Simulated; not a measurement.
## Starting-point dependence of the GW gap of CdTe (F-43m)

Aim: G0W0 for CdTe (F-43m) on several starting functionals, at one mesh, band count and screening cutoff.

Calculated with an electronic-structure code; G0W0 on several functionals, plane waves, PAW.

In doubt: masses and optical values from hybrid runs of this build are listed as unsure (steps 3, 4), which bears on the screening that GW takes from such a start.

## (1) The starting structure

The structure is cubic, space group F-43m (No. 216). Conventional cell: a = 6.480 Å, b = 6.480 Å, c = 6.480 Å, α = 90.00°, β = 90.00°, γ = 90.00°. Nearest to Cd lie 4 Te at 2.81 Å. Nearest to Te lie 4 Cd at 2.81 Å. Farther neighbours and most contacts between anions are not listed.

The cell and positions come from the Crystallography Open Database and are kept as given unless a step says otherwise. Spin-orbit coupling is left out unless a step names it. The default PAW set here is soft_1. Its files were made with PBE.

## (2) G0W0 on PBE

G0W0 replaces the xc potential by the self-energy, built once from these orbitals. Only a window of levels is corrected, while the sums run over the empty bands that the input names.

This step: G0W0 on PBE, plane waves, PAW.

Input file input.yaml:

```yaml
crystal:
  lattice:
    - [0.0, 3.24, 3.24]
    - [3.24, 0.0, 3.24]
    - [3.24, 3.24, 0.0]
  atoms:
    - { symbol: Cd, position: [0.0, 0.0, 0.0] }
    - { symbol: Te, position: [0.25, 0.25, 0.25] }
kpoints:
  mp_grid: { grid: [4, 4, 4] }
hamiltonian:
  xc: pbe
  pseudopotentials: { kind: paw, paw: { folder: "./paw" } }
scf:
  occupations: { method: fixed }
gw:
  n_empty_bands: 203
  ecut_chi: 120
  qp_bands: [v2, c2]
  qp_kpoints: band_edges
  screening: { model: contour_deformation }
```

The run is started by

```console
dft run input.yaml --threads 3 --pin off --max-ram 92160MiB --backend cuda --events-out ev --progress --plain --runs-dir out --devices 1 --max-vram 13GiB
```

Numbers of over 12 decimals in the logs are rounded to 6 here.

The program printed:

```text
GPUs: using 1 of 1 available (devices: 1).
Engine: dft, x86_64-unknown-linux-gnu
Pseudopotentials: kind: paw
Pseudopotential: Cd, paw, valence charge 20, recommended cutoff 420 eV (normal), <dir>
Pseudopotential: Te, paw, valence charge 16, recommended cutoff 420 eV (normal), <dir>
Functional definition: PBE
  parameter kappa = 0.804
  parameter beta = 0.066725
  exchange = pbe_x(kappa = kappa, mu = beta*pi^2/3)
  correlation = pbe_c(beta = beta)
device memory: the entry about to start is reckoned to put 1.1 GiB on a device that reports 70.1 GiB free (of which the cap on the GPU budget leaves the run 13.0 GiB)
GPU FFT provider: cuFFT
GPU libraries: cuBLAS 13.8.2, cuFFT 12.4.0, cuSOLVER 12.3.4
Crystal: 2 atoms, lattice volume = 68.024 Å³
Basis set: ecut = 420 eV, 1363 PW (Γ)
Bands: 22, of which v1, the nominal top of the filled ones, is band 18 counted from 1 (17 counted from 0)
Symmetry: 24 space group operations
Space group: F-43m (ITA 216), of the structure as read, at distance tolerance 4.1e-5 Å
k-points: 8 of 64 (time reversal used)
Non-local potential: Cd, projectors of the file, l = 0: 3, l = 1: 2, l = 2: 2, l = 3: 1
Non-local potential: Te, projectors of the file, l = 0: 2, l = 1: 2, l = 2: 2, l = 3: 1
PAW form: soft (Blöchl's): semilocal exchange-correlation on the pseudo side does not see the compensation charge
PAW one-centre angular grid: Cd, 590 points (default); XC on 64 Gauss nodes
PAW one-centre angular grid: Te, 590 points (default); XC on 64 Gauss nodes
Initial density: superposition of atomic densities (chi_scale 0.1, normalization cell, long waves kept (reshape's long-wave potential 0.00 eV rms))
Initial wavefunctions: pseudopotential atomic-orbital guess
GPU buffer pool allocated for 32768 grid points (all kernels)
GPU transforms: local potential and band sums: pruned to the plane-wave sphere, on 30×32×32
Functional: x = pbe(κ = 0.804, μ = 0.219515), c = pbe(β = 0.066725)
SCF iter   1: F=—  HF=-15235.429300 eV  |F-HF|=—  |Δ(HF+E_count)|=         —  Δρ=2.14e-2  dr2=2.13e-1  ethr=3.10e-3  ⟨swp⟩=4.6  Hψ=693  notcnv=0  defer=13
preconditioner: auto → none  [insulator: Δε(μ)=0.675 eV  Ē_g=11.547 eV  n_scr=14 (ndim 8)  ℏωp=19.1 eV  f_vac=0.156  ε∞_Penn≈3.7]
SCF iter   2: F=—  HF=-15235.406208 eV  |F-HF|=—  |Δ(HF+E_count)|=   2.31e-2  Δρ=9.02e-3  dr2=4.50e-2  ethr=5.93e-4  ⟨swp⟩=3.6  Hψ=410  notcnv=0  defer=11
SCF iter   3: F=—  HF=-15235.409749 eV  |F-HF|=—  |Δ(HF+E_count)|=   3.54e-3  Δρ=4.38e-3  dr2=8.37e-3  ethr=1.25e-4  ⟨swp⟩=2.9  Hψ=268  notcnv=0  defer=13
SCF iter   4: F=—  HF=-15235.410429 eV  |F-HF|=—  |Δ(HF+E_count)|=   6.80e-4  Δρ=5.89e-4  dr2=8.66e-5  ethr=2.32e-5  ⟨swp⟩=2.5  Hψ=328  notcnv=0  defer=12
SCF iter   5: F=—  HF=-15235.410495 eV  |F-HF|=—  |Δ(HF+E_count)|=   6.60e-5  Δρ=9.67e-5  dr2=3.32e-6  ethr=2.41e-7  ⟨swp⟩=2.8  Hψ=328  notcnv=0  defer=12
SCF iter   6: F=—  HF=-15235.410497 eV  |F-HF|=—  |Δ(HF+E_count)|=   2.31e-6  Δρ=2.63e-5  dr2=5.44e-7  ethr=9.23e-9  ⟨swp⟩=2.0  Hψ=288  notcnv=0  defer=12
SCF iter   7: F=-15235.410497 eV  HF=-15235.410497 eV  |F-HF|=1.50e-8  |Δ(HF+E_count)|=   1.78e-7  Δρ=3.60e-6  dr2=1.03e-8  ethr=2.78e-10  ⟨swp⟩=7.9  Hψ=795  notcnv=0
SCF 1 converged in 7 iterations: F = -15235.410497 eV  dr2 = 1.03e-8
  greatest PAW one-centre occupation: 1.000 electrons in one spin orbital (limit 2), on the Cd atom at site 0 (counted from 0), in its partial waves of l = 0
device memory: the entry about to start is reckoned to put 1.6 GiB on a device that reports 69.2 GiB free (of which the cap on the GPU budget leaves the run 13.0 GiB)
NSCF: frozen V_eff on 8 k-points
the band table was solved once the SCF had ended and its energy, with any forces and stress, was formed, with the checks that follow a solve (901 applications of the Hamiltonian). They found nothing against the state; the energy, forces and stress were not computed again (output.eigenvalues in the input reference)
device memory: the entry about to start is reckoned to put 4.3 GiB on a device that reports 69.7 GiB free (of which the cap on the GPU budget leaves the run 13.0 GiB)
NSCF: frozen V_eff on 8 k-points
G₀W₀ screening: q 1/8
[... further progress lines ...]
device memory: the entry about to start is reckoned to put 0.4 GiB on a device that reports 64.6 GiB free (of which the cap on the GPU budget leaves the run 13.0 GiB)
NSCF: frozen V_eff on 1 k-points
SCF converged after 7 iterations
Free energy (F): -15235.410497 eV
Harris-Foulkes:  -15235.410497 eV  (|F-HF|=1.50e-8)
Internal energy: -15235.410497 eV  (E = F + TS)
E sigma→0 (E₀):  -15235.410497 eV
Fermi energy:    7.483641 eV
--- Per-component energies (eV) ---
  E_band       = -789.246988
  E_kinetic    = 613.339384
  E_local      = -5809.596918  (includes V_loc(G=0)·N_el)
  E_nonlocal   = 186.737276
  E_hartree    = 2737.292735
  E_xc         = -278.864804
  E_vxc        = -297.875958  (∫ρ·V_xc dr)
  E_paw        = -8772.294278  (= ΣΔE_a)
  E_vpaw       = -956.431572  (= ΣTr[D̂ρ^β])
  E_aug_tail   = 0.000394  (compensation charges beyond the density's cutoff)
  E_ewald      = -3912.024287
  E_smearing   = -0.000000  (= −TS)
  E_closure    = 0.000000  (closes the sum)
  Σ components = -15235.410497   (vs F -15235.410497, Δ=0.00e0)
--- Band table (eV; the first three rows and the last of 8) ---
  k-point 0: bands = [... 14 lower, -0.5667, 7.4836, 7.4836, 7.4836, 8.2436, 12.0835, 12.0835, 12.0835]
  k-point 1: bands = [... 14 lower, -0.5670, 4.7536, 7.0541, 7.0541, 9.4647, 12.6353, 12.6353, 12.8449]
  k-point 2: bands = [... 14 lower, -0.2096, 3.0530, 6.7070, 6.7070, 9.2939, 12.6758, 12.6758, 14.5445]
  k-point 7: bands = [... 14 lower, 0.0130, 3.2904, 5.1585, 5.2837, 11.7323, 12.1630, 13.0387, 13.7932]
--- G₀W₀: contour deformation, 8 samples at zero and on the imaginary axis and 2 off it, 64 q-points, 203 empty bands' worth ---
  eigenvalues of the whole cell's RPA ε∞ on this k-mesh (on a slab, of 1 + 4πα/V) = 26.2207, 26.2207, 26.2207; static W/v taken at q = 0 is 0.038138
  bands read: the sum over 221 bands ends inside a degenerate multiplet in 2 slots, whose members it reads at an even weight; the widest, k=3: bands 221 to 222 (counted from 1) at 1/2 each
  gw.qp_kpoints: band_edges: 5 of 8 stored k-points solved, in 1 pass; an edge of the gap read off the rows below is read off those points alone
    valence top: of the k-points left out ik 5 came nearest to being solved in a further pass, in band 18 (counted from 1, as in the quasiparticle table): it holds the edge there only if its correction is more favourable than any solved in that band by at least 0.808 eV; those differ by 0.113 eV
    conduction bottom: of the k-points left out ik 4 came nearest to being solved in a further pass, in band 19 (counted from 1, as in the quasiparticle table): it holds the edge there only if its correction is more favourable than any solved in that band by at least 1.960 eV; those differ by 0.270 eV
    ik  band        ε_KS         Σx   Σc(E_QP)       V_xc       Z   E_QP_lin       E_QP  E_QP is
     0    17      7.4836   -17.9267     1.5192   -15.8956  0.7367     6.9520     6.9718  root
     0    18      7.4836   -17.9267     1.5192   -15.8956  0.7367     6.9520     6.9718  root
     0    19      8.2436    -9.3527    -3.8705   -13.3171  0.7586     8.3380     8.3376  root
     0    20     12.0835    -6.6240    -4.1743   -10.8587  0.7406    12.1441    12.1439  root
     1    17      7.0541   -17.3052     1.6137   -15.1479  0.7335     6.4866     6.5105  root
     1    18      7.0541   -17.3052     1.6137   -15.1479  0.7335     6.4866     6.5105  root
     1    19      9.4647    -8.7070    -3.9062   -12.7008  0.7527     9.5526     9.5523  root
     1    20     12.6353    -6.7439    -4.3103   -11.1248  0.7354    12.7061    12.7059  root
     2    17      6.7070   -16.9213     1.7274   -14.6241  0.7298     6.1093     6.1372  root
     2    18      6.7070   -16.9213     1.7274   -14.6241  0.7298     6.1093     6.1372  root
     2    19      9.2939    -8.3720    -3.8671   -12.3137  0.7553     9.3688     9.3686  root
     2    20     12.6758    -6.5122    -4.2346   -10.7850  0.7348    12.7139    12.7138  root
     3    17      6.3955   -16.4673     1.7874   -14.0965  0.7267     5.7814     5.8121  root
     3    18      6.3955   -16.4673     1.7874   -14.0965  0.7267     5.7814     5.8121  root
     3    19     10.4191    -8.8810    -4.0008   -13.0019  0.7450    10.5399    10.5392  root
     3    20     10.8130    -6.4781    -3.8735   -10.2775  0.7555    10.7392    10.7388  root
     6    17      5.6167   -15.6897     2.0668   -12.9983  0.7148     4.9517     4.9921  root
     6    18      5.6167   -15.6897     2.0668   -12.9983  0.7148     4.9517     4.9921  root
     6    19     10.0843    -5.9179    -3.6168    -9.3846  0.7623     9.9352     9.9342  root
     6    20     10.1522    -8.1022    -3.8110   -11.9523  0.7517    10.1914    10.1913  root
```

Elapsed: 21 s, on 1 × NVIDIA H100 80GB HBM3 (shared by 6 runs) with 3 threads of AMD EPYC 7R13 (Zen 3), shared host; peak memory 1.2 GiB; 6.5 s of CPU time.

This step gave:

* bands summed: 221
* RPA ε∞ on this mesh (eigenvalues): 26.22, 26.22, 26.22
* plane waves in the screening matrix: 181
* q-points in the mesh: 64
* G0W0 gap on the mesh: 1.366 eV
* k of the valence top: 0, 0, 0
* k of the conduction bottom: 0, 0, 0
* starting gap on the mesh: 0.7600 eV
* Z at the valence top: 0.7367
* Z at the conduction bottom: 0.7586
* least direct G0W0 gap on the computed points: 1.366 eV

The gap on the mesh goes from 0.76 eV to 1.37 eV, a correction of +0.61 eV. Between the two edge states, bare exchange in place of the xc potential would open the gap by 6.00 eV, and correlation takes back 5.39 eV.

## (3) G0W0 on HSE06

The same correction from a different start measures what one shot leaves open.

This step: G0W0 on HSE06, plane waves, PAW.

Changes to input.yaml since step 2:

```diff
@@ -11,3 +11,3 @@
 hamiltonian:
-  xc: pbe
+  xc: hse06
   pseudopotentials: { kind: paw, paw: { folder: "./paw" } }
```

The program printed:

```text
GPUs: using 1 of 1 available (devices: 1).
[...]
davidson cushion auto → on  (no smearing: the cushion is to keep the highest requested band from converging to the state above it; pin scf.eigensolver.cushion to override)
[...]
GPU FFT provider: cuFFT
GPU libraries: cuBLAS 13.8.2, cuFFT 12.4.0, cuSOLVER 12.3.4
Crystal: 2 atoms, lattice volume = 68.024 Å³
Basis set: ecut = 420 eV, 1363 PW (Γ)
Bands: 22, of which v1, the nominal top of the filled ones, is band 18 counted from 1 (17 counted from 0)
[... 1 set-up line as in the run before ...]
[...]
k-points: 8 of 64 (time reversal used)
[...]
GPU buffer pool allocated for 32768 grid points (all kernels)
[...]
iter 1 solved again at ethr=5.87e-4 eV; its pass at ethr=1.00e-1 eV (dr2=2.11e-1 eV) is discarded
[...]
SCF iter   5: F=-15235.410348 eV  HF=-15235.410348 eV  |F-HF|=6.92e-7  |Δ(HF+E_count)|=   7.88e-5  Δρ=1.35e-4  dr2=7.61e-6  ethr=2.85e-7  ⟨swp⟩=3.5  Hψ=482  notcnv=0
SCF 1 stopped early in 5 iterations: F = -15235.410348 eV  dr2 = 7.61e-6
[...]
GPU FFT provider: cuFFT
GPU libraries: cuBLAS 13.8.2, cuFFT 12.4.0, cuSOLVER 12.3.4
[...]
GPU buffer pool allocated for 32768 grid points (all kernels)
[...]
Free energy (F): -15243.740439 eV
Frozen-core exchange: fock
[...]
Internal energy: -15243.740439 eV  (E = F + TS)
E sigma→0 (E₀):  -15243.740439 eV
Fermi energy:    6.982782 eV
[...]
--- Band table (eV; the first three rows and the last of 8) ---
  k-point 0: bands = [... 14 lower, -2.3950, 6.9828, 6.9828, 6.9828, 8.6330, 12.4488]
  k-point 1: bands = [... 14 lower, -2.3957, 4.1353, 6.5277, 6.5277, 9.8290, 13.0304]
  k-point 2: bands = [... 14 lower, -1.9338, 2.2469, 6.1539, 6.1539, 9.6373, 13.0359]
  k-point 7: bands = [... 14 lower, -1.6608, 2.5420, 4.4799, 4.6508, 12.2382, 12.4068]
  guard bands above this table: 2 of the run's 22 bands. The solve was not asked for them (output.publish_guard_bands: true or output.eigenvalues: true publishes all)
[...]
0    17      6.9828   -17.7378     1.3175   -16.1568  0.7822     6.7179     6.7192  root
     0    18      6.9828   -17.7378     1.3175   -16.1568  0.7822     6.7179     6.7192  root
     0    19      8.6330    -8.8610    -3.7776   -12.6146  0.8026     8.6091     8.6090  root
     0    20     12.4488    -6.4456    -3.9344   -10.3449  0.7880    12.4137    12.4137  root
     1    17      6.5277   -17.1685     1.3922   -15.4915  0.7793     6.2413     6.2430  root
     1    18      6.5277   -17.1685     1.3922   -15.4915  0.7793     6.2413     6.2430  root
     1    19      9.8290    -8.2928    -3.7933   -12.0769  0.7975     9.8198     9.8198  root
     1    20     13.0304    -6.5264    -4.0473   -10.5291  0.7816    12.9857    12.9856  root
[...]
6    17      4.9834   -15.6604     1.7559   -13.5729  0.7640     4.6490     4.6518  root
     6    18      4.9834   -15.6604     1.7559   -13.5729  0.7640     4.6490     4.6518  root
     6    19     10.2648    -5.6354    -3.4572    -8.9314  0.8058    10.1040    10.1036  root
     6    20     10.4417    -7.6408    -3.6442   -11.2648  0.7971    10.4215    10.4215  root
```

Run time: 38 s. Hardware: 1 × NVIDIA H100 80GB HBM3 (shared by 6 runs) with 3 threads; peak memory 1.3 GiB; 17 s of CPU time.

This step gave:

| Quantity | Value |
| --- | --- |
| bands summed | 221 |
| RPA ε∞ on this mesh (eigenvalues) | 8.883, 8.883, 8.883 |
| plane waves in the screening matrix | 181 |
| q-points in the mesh | 64 |
| G0W0 gap on the mesh | 1.890 eV |
| k of the valence top | 0, 0, 0 |
| k of the conduction bottom | 0, 0, 0 |
| starting gap on the mesh | 1.650 eV |
| Z at the valence top | 0.7822 |
| Z at the conduction bottom | 0.8026 |
| least direct G0W0 gap on the computed points | 1.890 eV |

Against the run with 4×4×4 mesh, 203 empty bands, screening to 120 eV on PBE, the gap moves by +0.52 eV, while the start moved by +0.89 eV.

## (4) G0W0 on PBE0

This step: G0W0 on PBE0, plane waves, PAW.

Changes to input.yaml since step 3:

```diff
@@ -11,3 +11,3 @@
 hamiltonian:
-  xc: hse06
+  xc: pbe0
   pseudopotentials: { kind: paw, paw: { folder: "./paw" } }
```

The program printed:

```text
GPUs: using 1 of 1 available (devices: 1).
[...]
GPU FFT provider: cuFFT
GPU libraries: cuBLAS 13.8.2, cuFFT 12.4.0, cuSOLVER 12.3.4
Crystal: 2 atoms, lattice volume = 68.024 Å³
Basis set: ecut = 420 eV, 1363 PW (Γ)
Bands: 22, of which v1, the nominal top of the filled ones, is band 18 counted from 1 (17 counted from 0)
[... 1 set-up line as in the run before ...]
[...]
k-points: 8 of 64 (time reversal used)
[...]
1    19     10.1507    -8.2666    -3.6994   -11.7361  0.8154     9.9214     9.9207  root
     1    20     13.3813    -6.5215    -3.9138   -10.1705  0.8021    13.1175    13.1164  root
[...]
6    17      4.6002   -15.6577     1.6254   -13.9442  0.7856     4.5120     4.5121  root
     6    18      4.6002   -15.6577     1.6254   -13.9442  0.7856     4.5120     4.5121  root
     6    19     10.5773    -5.6298    -3.3546    -8.6108  0.8232    10.2054    10.2037  root
     6    20     10.7762    -7.6005    -3.5388   -10.8874  0.8151    10.5251    10.5244  root
[key lines of the parts left out:]
Free energy (F): -15242.241592 eV
Fermi energy:    6.641395 eV
```

The job ended after 31 s (1 × NVIDIA H100 80GB HBM3 (shared by 6 runs) with 3 threads; peak memory 1.3 GiB).

Numbers from this step:

- bands summed: 221
- RPA ε∞ on this mesh (eigenvalues): 7.161, 7.161, 7.161
- plane waves in the screening matrix: 181
- G0W0 gap on the mesh: 2.090 eV
- k of the valence top: 0, 0, 0
- k of the conduction bottom: 0, 0, 0
- starting gap on the mesh: 2.291 eV
- least direct G0W0 gap on the computed points: 2.090 eV

Against the run with 4×4×4 mesh, 203 empty bands, screening to 120 eV on HSE06, the gap moves by +0.20 eV, while the start moved by +0.64 eV.

## (5) Side by side

All on the 4×4×4 mesh with 203 empty bands and screening to 120 eV. Times are wall times on 1 × NVIDIA H100 80GB HBM3 (shared by 6 runs) with 3 threads of AMD EPYC 7R13 (Zen 3), shared host, good to a factor of about two.

| start | starting gap (eV) | shift (eV) | G0W0 gap (eV) | RPA ε∞ (harmonic mean) | Z (valence, conduction) | time |
| --- | --- | --- | --- | --- | --- | --- |
| PBE | 0.76 | +0.61 | 1.37 | 26.22 | 0.74, 0.76 | 21 s |
| HSE06 | 1.65 | +0.24 | 1.89 | 8.88 | 0.78, 0.80 | 38 s |
| PBE0 | 2.29 | −0.20 | 2.09 | 7.16 | 0.80, 0.82 | 31 s |

The parts of the quasiparticle energy at the two band edges (eV; QP = start + Σx + Σc − Vxc):

```
  run               edge  start      Σx     Σc     Vxc     Z    QP
  PBE        valence top   7.48  -17.93   1.52  -15.90  0.74  6.97
  PBE  conduction bottom   8.24   -9.35  -3.87  -13.32  0.76  8.34
HSE06        valence top   6.98  -17.74   1.32  -16.16  0.78  6.72
HSE06  conduction bottom   8.63   -8.86  -3.78  -12.61  0.80  8.61
 PBE0        valence top   6.64  -17.74   1.23  -16.49  0.80  6.61
 PBE0  conduction bottom   8.93   -8.84  -3.69  -12.30  0.82  8.70
```

For a hybrid start, Vxc holds its share of exact exchange.

## (6) What came out

| Quantity | Value |
| --- | --- |
| G0W0@PBE | 1.37 eV (start 0.76 eV) |
| G0W0@HSE06 | 1.89 eV (start 1.65 eV) |
| G0W0@PBE0 | 2.09 eV (start 2.29 eV) |
| known limits | not at the basis limit; mesh may overstate the screening; no spin-orbit coupling; coarse k mesh |

In words: The starting gaps span 1.53 eV and the G0W0 gaps 0.72 eV. Between PBE and PBE0, 0.72 eV of the 1.53 eV survives, 47 %. PBE0 screens less than PBE (ε∞ 7.16 against 26.22). Of the 0.72 eV by which its G0W0 gap is higher, the correlation part gives +0.47 eV, and exchange with the one-particle terms, which follow the orbitals, +0.25 eV. On PBE0 the correction is negative: that start lies above its own G0W0 value. The smallest correction, −0.20 eV, is on PBE0, the start nearest to reproducing itself, though another is as near within the errors. Bands and cutoff are finite, so the gap is not at the basis limit. The miss can reach some tenths of an eV and take either sign; the mesh is an error of its own. The 4×4×4 mesh is coarse for this cell (its supercell is 18 Å along the shortest edge). The RPA ε∞ on it, from the PBE start, is 26.22; such meshes misread the long-range screening, most where the gap is narrow. The program warns that the mesh is coarse for exact exchange, which bears on the hybrid start's gap. For the PBE start: The RPA ε∞ on this mesh reaches over 25; with a narrow direct gap a coarse mesh can overstate it, and the correction is then too small. The many-body steps are scalar-relativistic: spin-orbit coupling is not in them.

[Paths, hosts, dates, memory and timing lines, banners, echoed tables and standing remarks are left out of the program output.]

[Logs are printed without paths, hosts, clocks, repeated set-up lines and the standing remarks that a program may print on its own settings, such as how far it seeks lower states.]

[Runs of the session that timed out or met a known fault of the program may be left out.]

[Cells called generated may have been cut or substituted from an entry of the Crystallography Open Database or the Materials Project.]

[Hosts, paths, dates, database ids (printed as entryN), source tags and the programs' standing remarks are cut or masked in the printed files.]
